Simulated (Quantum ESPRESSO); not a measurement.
# The (100) face of CsCl-type BaZn (slab Ba2Zn3): surface electronic structure, part 3 of 3

How far below the vacuum do the levels of the (100) face of CsCl-type BaZn (slab Ba2Zn3) lie, and where along the normal do they sit? Spin–orbit coupling is left out of the bands unless a step names it.

Quantum ESPRESSO 7.5; DFT, LDA, plane waves, ultrasoft GBRV pseudopotentials, scalar-relativistic.

So far, work function, upper face (eV): step 7 (planar potential and vacuum level) 4.08.

**10. Before relaxation: self-consistent run**

The unrelaxed cell shows how much of the result comes from relaxation.

The input, scf.in:

```
&control
  calculation = 'scf'
  prefix = 'pes'
  outdir = './tmp'
  pseudo_dir = './pp'
  tprnfor = .true.
/
&system
  ibrav = 0
  nat = 5
  ntyp = 2
  ecutwfc = 40.0
  ecutrho = 200.0
  occupations = 'smearing'
  nbnd = 52
  smearing = 'fd'
  degauss = 0.00367
/
&electrons
  conv_thr = 3e-08
  mixing_beta = 0.3
  electron_maxstep = 120
  mixing_mode = 'local-TF'
/
ATOMIC_SPECIES
Zn 65.3800 zn_lda_v1.uspp.F.UPF
Ba 137.3270 ba_lda_v1.uspp.F.UPF
CELL_PARAMETERS angstrom
 4.078513340 0.000000000 0.000000000
 0.000000000 4.078513340 0.000000000
 0.000000000 0.000000000 21.157026680
ATOMIC_POSITIONS crystal
Zn 0.500000000 0.500000000 0.692773465
Ba 1.000000000 1.000000000 0.596386732
Zn 0.500000000 0.500000000 0.500000000
Ba 1.000000000 1.000000000 0.403613268
Zn 0.500000000 0.500000000 0.307226535
K_POINTS automatic
10 10 1 0 0 0
```

Launch:

```
> OMP_NUM_THREADS=1 mpirun -n 4 pw.x -nk 4 -in scf.in > scf.out
```

Elapsed: 76 s, on 4 MPI ranks of Intel Xeon 6975P-C (Granite Rapids), shared host; 5.1 min of CPU time.

This step gave:

* free energy: -20738.9072 eV
* Fermi energy: 1.647 eV

**11. Before relaxation: planar potential**

The input, pp.in:

```
&inputpp
  prefix = 'pes'
  outdir = './tmp'
  filplot = 'v.dat'
  plot_num = 11
/
```

The input, average.in:

```
1
v.dat
1.0
400
3
3.779
```

Launch:

```
> OMP_NUM_THREADS=1 pp.x -in pp.in > pp.out
> OMP_NUM_THREADS=1 average.x < average.in > average.out
```

Elapsed: 3.6 s, on 1 MPI rank.

This step gave:

```yaml
work_function_upper_face: 3.826 eV
work_function_lower_face: 3.826 eV
```

From the Fermi level. Planar mean, electrostatic potential against z:

| z (Å) | planar mean, electrostatic potential (eV) |
| --- | --- |
| 0.0 | 3.83 |
| 0.5 | 3.83 |
| 1.0 | 3.83 |
| 1.5 | 3.83 |
| 2.0 | 3.83 |
| 2.5 | 3.82 |
| 3.0 | 3.82 |
| 3.5 | 3.81 |
| 4.0 | 3.79 |
| 4.5 | 3.70 |
| 5.0 | 3.40 |
| 5.5 | 2.42 |
| 6.0 | -1.02 |
| 6.5 | -3.93 |
| 7.0 | -2.33 |
| 7.5 | -1.55 |
| 8.0 | -4.61 |
| 8.5 | -6.01 |
| 9.0 | -4.79 |
| 9.5 | -1.51 |
| 10.0 | -1.45 |
| 10.5 | -3.78 |
| 11.0 | -2.40 |
| 11.5 | -0.831 |
| 12.0 | -3.83 |
| 12.5 | -5.91 |
| 13.0 | -5.36 |
| 13.5 | -2.38 |
| 14.0 | -1.51 |
| 14.5 | -3.86 |
| 15.0 | -2.38 |
| 15.5 | 1.74 |
| 16.0 | 3.21 |
| 16.5 | 3.64 |
| 17.0 | 3.77 |
| 17.5 | 3.81 |
| 18.0 | 3.82 |
| 18.5 | 3.82 |
| 19.0 | 3.83 |
| 19.5 | 3.83 |
| 20.0 | 3.83 |
| 20.5 | 3.83 |
| 21.0 | 3.83 |

**12. Projected DOS and spectra**

The input, projwfc.in:

```
&projwfc
  prefix = 'pes'
  outdir = './tmp'
  filpdos = 'pes'
  ngauss = 0
  degauss = 0.01102
  DeltaE = 0.05
  Emin = -28.35
  Emax = 13.65
/
```

Launch:

```
> OMP_NUM_THREADS=1 mpirun -n 4 projwfc.x -in projwfc.in > projwfc.out
```

Run time: 2 s. Hardware: 4 MPI ranks.

Numbers from this step:

- share of occupied states in no projected shell: 0.0011 of the occupied states in the window
- DOS at the Fermi level: 5.048 states/eV/cell

The DOS has structure finer than the step of the table below, so its rows give means over 2 eV, whole bins alone (the curve runs from -30.0 to 3.53 eV). Peaks (eV: height): total -28.4: 13.9, -13.5: 17.9, -7.2: 67.2, 2.1: 8.67; Zn 3d -7.2: 66.9; Ba 5d 0.4: 2.88, 0.9: 2.71, 1.7: 3.7, 2.1: 4.18; Zn 4p -0.2: 2.61, 0.4: 3.11, 0.9: 1.94, 2.1: 3.47; Zn 4s -3.6: 3.95, 2.2: 0.504.

Table of DOS by E, zero at the Fermi level; means over each step; 7 of 9 lines; values in states/eV/cell:

```csv
E (eV),total,Zn 3d,Ba 5d,Zn 4p,Zn 4s,Ba 6p,Ba 6s
-28,2.00,2.8e-4,0.0210,0.0924,0.00146,0.105,0.0489
-26,0,0,0,0,0,0,0
-24,0,0,0,0,0,0,0
-22,0,0,0,0,0,0,0
-20,0,0,0,0,0,0,0
-18,0,0,0,0,0,0,0
-16,0,0,0,0,0,0,0
-14,6.00,0.00829,0.0521,0.150,0.0222,0.125,0.0248
-12,0.00486,0,1.1e-5,1.5e-5,0,2.3e-4,4.0e-6
-10,0,0,0,0,0,0,0
-8,11.0,11.0,0.0181,0.00223,0.00100,0.00876,0.00294
-6,4.05,3.99,0.0105,0.00212,0.0181,0.00784,0.0199
-4,2.72,0.00796,0.464,0.128,1.34,0.595,0.181
-2,0.435,7.7e-4,0.113,0.102,0.163,0.0189,0.0345
0,4.37,0.0121,1.86,1.85,0.148,0.285,0.166
2,5.86,0.0103,2.78,2.31,0.334,0.209,0.0913
```

The two runs compared:

```
                               quantity  this run  base run  difference
DOS at the Fermi level (states/eV/cell)    5.0485    4.6397       0.409
```

**13. Before relaxation: bands**

The input, bands.in:

```
&control
  calculation = 'bands'
  prefix = 'pes'
  outdir = './tmp'
  pseudo_dir = './pp'
  verbosity = 'high'
/
&system
  ibrav = 0
  nat = 5
  ntyp = 2
  ecutwfc = 40.0
  ecutrho = 200.0
  occupations = 'smearing'
  nbnd = 52
  smearing = 'fd'
  degauss = 0.00367
/
&electrons
  conv_thr = 3e-08
  mixing_beta = 0.3
  electron_maxstep = 120
  mixing_mode = 'local-TF'
  diago_full_acc = .true.
/
ATOMIC_SPECIES
Zn 65.3800 zn_lda_v1.uspp.F.UPF
Ba 137.3270 ba_lda_v1.uspp.F.UPF
CELL_PARAMETERS angstrom
 4.078513340 0.000000000 0.000000000
 0.000000000 4.078513340 0.000000000
 0.000000000 0.000000000 21.157026680
ATOMIC_POSITIONS crystal
Zn 0.500000000 0.500000000 0.692773465
Ba 1.000000000 1.000000000 0.596386732
Zn 0.500000000 0.500000000 0.500000000
Ba 1.000000000 1.000000000 0.403613268
Zn 0.500000000 0.500000000 0.307226535
K_POINTS crystal
48
 0.50000000 0.50000000 0.00000000 1
 0.47500000 0.47500000 0.00000000 1
 0.45000000 0.45000000 0.00000000 1
 0.42500000 0.42500000 0.00000000 1
 0.40000000 0.40000000 0.00000000 1
 0.37500000 0.37500000 0.00000000 1
 ! [... 40 more points ...]
 0.50000000 0.42857143 0.00000000 1
 0.50000000 0.46428571 0.00000000 1
```

Launch:

```
> OMP_NUM_THREADS=1 mpirun -n 4 pw.x -nk 4 -in bands.in > bands.out
```

The job ended after 52 s (4 MPI ranks).

A(k,E), total over k along the path and E. Zero: Fermi level.

Ten even steps from '_' (0.1 eV⁻¹) to '@' (15.5 eV⁻¹), each cell a mean:
```
__________..........::::::::::--::....________......::______
____........::::::::::..........::::....................____
..........::..........::::::::....::::::::::..::::::........
..______..::..........______............::::::..__....____..
......::....::::::....______....................______......
..::::....__................................................
::........::::..______......____....__________..::::::::..::
..........________________________....____________..........
..________________________________________________________..
____________________________________________________________
____________________________________________________________
____________________________________________________________
____......____________________________________..........____
______..........__________________....::::::::........______
____________......______________......______________________
________________..______________..__________________________
____________________________________________________________
____________________________________________________________
____________________________________________________________
............................................................
@@@@@@@@@@@@@@@@@@@@@@@@@@@@@@@@@@@@@@@@@@@@@@@@@@@@@@@@@@@@
======++++++++++++++++++++++++++++++++++++++++++++++++======
```
Columns: k along the path (Å⁻¹) from 0 to 2.63; rows upwards: E (eV) from -7.7 to 3.18.

Peaks of A(k,E) at the labelled points: for each region the eleven nearest the zero at most, each over 6 % of that point's highest, and the highest may be left out; weight and spread sum the levels within three half widths or 0.3 eV, so near peaks share levels. Peaks of the spectral function, the first 40 of 77 rows:

| point | weight on | E (eV) | A (1/eV) | weight near the peak | rms spread of levels (eV) |
| --- | --- | --- | --- | --- | --- |
| M | total | -7.22 | 22.65 | 15 | 0.148 |
| M | total | -3.6 | 2.344 | 1 | 0 |
| M | total | -2.98 | 2.374 | 1 | 0 |
| M | total | -2 | 2.335 | 1 | 0 |
| M | total | -0.84 | 4.5 | 2 | 0 |
| M | total | 0.16 | 6.549 | 3 | 0.022 |
| M | total | 0.94 | 4.648 | 2 | 0 |
| M | total | 1.62 | 2.634 | 1 | 0 |
| M | total | 2.06 | 2.498 | 2 | 0.224 |
| M | top | -7.22 | 10.27 | 5.022 | 0.038 |
| M | top | -3.6 | 0.646 | 0.262 | 0 |
| M | top | -2.98 | 1.071 | 0.47 | 0 |
| M | top | -2 | 0.745 | 0.319 | 0 |
| M | top | -0.84 | 0.929 | 0.391 | 0 |
| M | top | 0.16 | 2.751 | 1.274 | 0.021 |
| M | top | 0.92 | 1.694 | 0.728 | 0 |
| M | top | 1.64 | 0.728 | 0.677 | 0.215 |
| M | top | 2.08 | 1.025 | 0.43 | 0 |
| M | middle | -6.92 | 10.04 | 4.956 | 0.041 |
| M | middle | -3.6 | 1.053 | 0.475 | 0 |
| M | middle | -2 | 0.844 | 0.363 | 0 |
| M | middle | -0.84 | 2.642 | 1.218 | 0 |
| M | middle | 0.14 | 1.059 | 0.451 | 0.023 |
| M | middle | 0.94 | 1.262 | 0.543 | 0 |
| M | middle | 1.62 | 1.178 | 0.505 | 0 |
| Γ | total | -7.22 | 22.96 | 15 | 0.144 |
| Γ | total | -5.14 | 2.441 | 1 | 0 |
| Γ | total | -4.48 | 2.398 | 1 | 0 |
| Γ | total | -3.58 | 2.285 | 1 | 0 |
| Γ | total | -1.18 | 2.248 | 1 | 0 |
| Γ | total | 0 | 2.483 | 1 | 0 |
| Γ | total | 0.52 | 2.972 | 2 | 0.131 |
| Γ | total | 0.74 | 2.921 | 2 | 0.131 |
| Γ | total | 2.02 | 5.84 | 4 | 0.129 |
| Γ | total | 3 | 4.77 | 2 | 0 |
| Γ | top | -7.22 | 10.35 | 5.017 | 0.031 |
| Γ | top | -5.14 | 0.7 | 0.276 | 0 |
| Γ | top | -4.48 | 1.102 | 0.481 | 0 |
| Γ | top | -3.58 | 0.695 | 0.299 | 0 |
| Γ | top | -1.18 | 0.809 | 0.36 | 0 |

**14. Another try: self-consistent run**

In this try the input is made faulty on purpose, to show what that does.

This step: DFT, LDA, plane waves, ultrasoft GBRV pseudopotentials, scalar-relativistic; changed: nbnd = 38 (Quantum ESPRESSO 7.5).

The input, scf.in:

```
&control
  calculation = 'scf'
  prefix = 'pes'
  outdir = './tmp'
  pseudo_dir = './pp'
  tprnfor = .true.
/
&system
  ibrav = 0
  nat = 5
  ntyp = 2
  ecutwfc = 40.0
  ecutrho = 200.0
  occupations = 'smearing'
  nbnd = 38
  smearing = 'fd'
  degauss = 0.00367
/
&electrons
  conv_thr = 3e-08
  mixing_beta = 0.3
  electron_maxstep = 50
  mixing_mode = 'local-TF'
/
ATOMIC_SPECIES
Zn 65.3800 zn_lda_v1.uspp.F.UPF
Ba 137.3270 ba_lda_v1.uspp.F.UPF
CELL_PARAMETERS angstrom
 4.078513210 0.000000000 0.000000000
 0.000000000 4.078513210 0.000000000
 0.000000000 0.000000000 21.157026250
ATOMIC_POSITIONS crystal
Zn 0.500000000 0.500000000 0.666378080
Ba 1.000000000 1.000000000 0.590909530
Zn 0.500000000 0.500000000 0.500000000
Ba 1.000000000 1.000000000 0.409090470
Zn 0.500000000 0.500000000 0.333621920
K_POINTS automatic
10 10 1 0 0 0
```

Launch:

```
> OMP_NUM_THREADS=1 mpirun -n 4 pw.x -nk 4 -in scf.in > scf.out
```

It took 0.73 s on 4 MPI ranks.

The run ended with an error.

The fault put into the input: too few bands (nbnd = 38).

**15. Outcome**

```yaml
work_function: 4.08 eV
zn_3d_centre_of_the_filled_part_above_minus_10_ev_from_the_plotted_curve_layer_1: -7.24 eV
zn_3d_centre_of_the_filled_part_above_minus_10_ev_from_the_plotted_curve_layer_3: -7.00 eV
```

**Reading.** The Fermi level of the (100) face of CsCl-type BaZn (slab Ba2Zn3) lies 4.08 eV below the vacuum. No level with weight over 0.3 between −3.0 and 3.0 eV at the labelled points has over 36 % of its weight in the top region and under 6 % in the middle, the test used here for a surface state; levels near these limits can still be surface states of a thicker slab. At 21.2 eV the valence spectrum has its highest listed peaks within 10.8 eV at 0.3 eV (Ba 5d), 3.4 eV (Ba 5d) and 7.2 eV (Zn 3d). At 1486.7 eV the valence spectrum has its highest listed peak within 13 eV at 7.2 eV (Zn 3d). The shell named is the one with most of the intensity, cross sections included, not always the one with most states there. In the main run, from 1486.7 eV towards hard X-rays the Ba 5s share grows by 17 points, as its cross section falls more slowly with photon energy than those of the shells it gains on. The structure comes from a computed Materials Project entry, not from a measurement. Semilocal functionals put filled localised shells such as Zn 3d too near the top of the filled states. Small or evenly spaced maxima in the DOS and spectra can be ripples of the k-mesh or the slab's few quantum-well levels. Spin–orbit coupling is left out, which matters for the heavy atoms here. The slab's own atoms span 7.0 Å, so bulk bands appear as a few quantum-well levels, and states of the two faces can mix.

[Logs are printed without paths, hosts, clocks, repeated set-up lines and the standing remarks that a program may print on its own settings, such as how far it seeks lower states.]

[Hosts, paths, dates, database ids (printed as entryN), source tags and the programs' standing remarks are cut or masked in the printed files.]

[Maps of the electrostatic potential energy from the unnamed code leave out the sawtooth potential of an applied field or a dipole correction, so their vacuum need not be flat; work functions include it.]
